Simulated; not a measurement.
# Sb (R-3m, 2 atoms in the cell): pressure against volume, fitted and tested on a withheld row

System: Sb (R-3m, 2 atoms in the cell), 2 Sb in the cell. From the study “Sb (R-3m, 2 atoms in the cell): zone-centre modes under pressure”.

Method: DFT PBEsol, scalar-relativistic, plane waves, PAW; PAW set soft_1. Settings shared by all rows: cutoff 420 eV, 12×12×12 k-mesh. Spin-orbit coupling is left out, which can matter for the heavy elements here. The PAW files were made for PBE; the program adapts parts of them to the functional of the run, but their partial waves stay those of PBE, an approximation that was not tested in this session. Only the zone centre was solved, so an instability at another wavevector cannot show here.

Each row is one cell with its response, relaxed at fixed volume as far as symmetry leaves anything free; energies are extrapolated to zero smearing, and E0 is that at rest; shape and atoms are relaxed in each cell where symmetry leaves them free; all runs use 12×12×12 k points and Methfessel-Paxton smearing of 0.2 eV.

Computed values, one withheld:

```csv
volume (Å³/atom),pressure (GPa)
26.856,6.019
27.453,4.482
28.05,3.136
28.647,?
29.243,0.915
29.542,0.442
29.84,-0.001
30.437,-0.797
31.034,-1.486
31.631,-2.078
```

Q: What pressure should the row at volume = 28.647 Å³/atom hold? Fit a suitable law to the other rows.

**Law.** The bulk modulus is B = −dP/d ln V, and it changes with volume, so the pressure is fitted as a parabola in u = ln(V/29.542). In symbols, P = c0 + c1 u + c2 u², with pressure in GPa.

**Fit.** Least squares on 9 rows gives c0 = 0.43541, c1 = -45.6576 and c2 = 133.063.

```csv
volume (Å³/atom),u,computed,fit,computed − fit
26.856,-0.095324,6.019,5.9968,0.0222
27.453,-0.073338,4.482,4.4995,-0.0175
28.05,-0.051824,3.136,3.1590,-0.0230
29.243,-0.010173,0.915,0.9136,0.0014
29.542,0,0.442,0.4354,0.0066
29.84,0.010037,-0.001,-0.0094,0.0084
30.437,0.029846,-0.797,-0.8088,0.0118
31.034,0.04927,-1.486,-1.4911,0.0051
31.631,0.068325,-2.078,-2.0630,-0.0150
```

At V = 29.542, where u = 0, the slope gives B = −dP/d ln V = 45.7 GPa. The fit crosses zero pressure at u = 0.00982, V = 29.83 Å³/atom.

**Prediction.** At volume = 28.647 Å³/atom, u = -0.030764, so the law predicts 1.9660 GPa. The computed value is 1.955 GPa, 0.0110 below the prediction (0.6 % of it). The row lies between fitted rows, so this is an interpolation. The miss is smaller than the rms residual of the fit, 0.0143.

Wall times in the study that this comes from, which may hold more runs than are used here (PBEsol, Sb, 2 atoms, k-mesh 12×12×12, cutoff 420 eV), all on 4 threads of Intel Xeon at 2.60GHz (Ice Lake), shared host:

| run | runs | wall time |
| --- | --- | --- |
| cell relaxation | 11 | 8.8 to 15 s each |
| DFPT phonons | 10 | 25 to 28 s each |

[Logs are printed without paths, hosts, clocks, repeated set-up lines and the standing remarks that a program may print on its own settings, such as how far it seeks lower states.]

[Hosts, paths, dates, database ids (printed as entryN), source tags and the programs' standing remarks are cut or masked in the printed files.]
